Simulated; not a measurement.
# Calculated records

```json
{"subject": "Phonon-limited resistivity of CoSi2 (Fm-3m)", "lattice_ang": [[0.0, 2.6798, 2.6798], [2.6798, -0.0, 2.6798], [2.6798, 2.6798, 0.0]], "atoms": [["Co", 0.0, 1.0, 1.0], ["Si", 0.25, 0.25, 0.25], ["Si", 0.75, 0.75, 0.75]], "method": "DFT PBE, scalar-relativistic, plane waves, PAW", "program": "unnamed code", "settings_of_one_run": "cutoff 420 eV, 9×9×9 k-mesh, Methfessel-Paxton occupations, smearing width 0.2 eV, 16×16×16 scattering mesh, 3×3×3 q-mesh", "cost": "6 runs, 3.7 min in all on 8 threads of Arm Neoverse V2, shared host (the runs of this entry)", "notes": "This run has no spin polarisation, although Co can carry a moment. The program’s warnings: eigensolver not converged. The resistivity is not converged: the component that moves most changes by 12 % between the two finest meshes at 300 K. In the run quoted no mode is imaginary at the wavevectors of the 3×3×3 mesh; wavevectors off that mesh are interpolated. Only scattering by harmonic phonons counts; impurities, grain boundaries and thermal expansion are left out.", "results": {"run": "PBE, q 3×3×3, k 9×9×9, scattering 16×16×16", "coupling_constant_lambda": "0.397", "log_mean_phonon_energy_omega_log": "25.3 meV", "states_at_the_fermi_level": "0.522 states/eV/spin/cell", "resistivity_at_300_k": "10.3 μΩ cm", "drude_plasma_energy": "6.27 eV", "resistivity_times_mean_free_path": "9.50 × 10⁻¹⁶ Ω m²", "hall_coefficient_at_300_k": "21 × 10⁻¹¹ m³/C", "change_between_its_two_finest_scattering_meshes": "λ 6 %, resistivity at 300 K 12 %", "time_of_that_run": "2.7 min"}}
```

[Logs are printed without paths, hosts, clocks, repeated set-up lines and the standing remarks that a program may print on its own settings, such as how far it seeks lower states.]

[Hosts, paths, dates, database ids (printed as entryN), source tags and the programs' standing remarks are cut or masked in the printed files.]
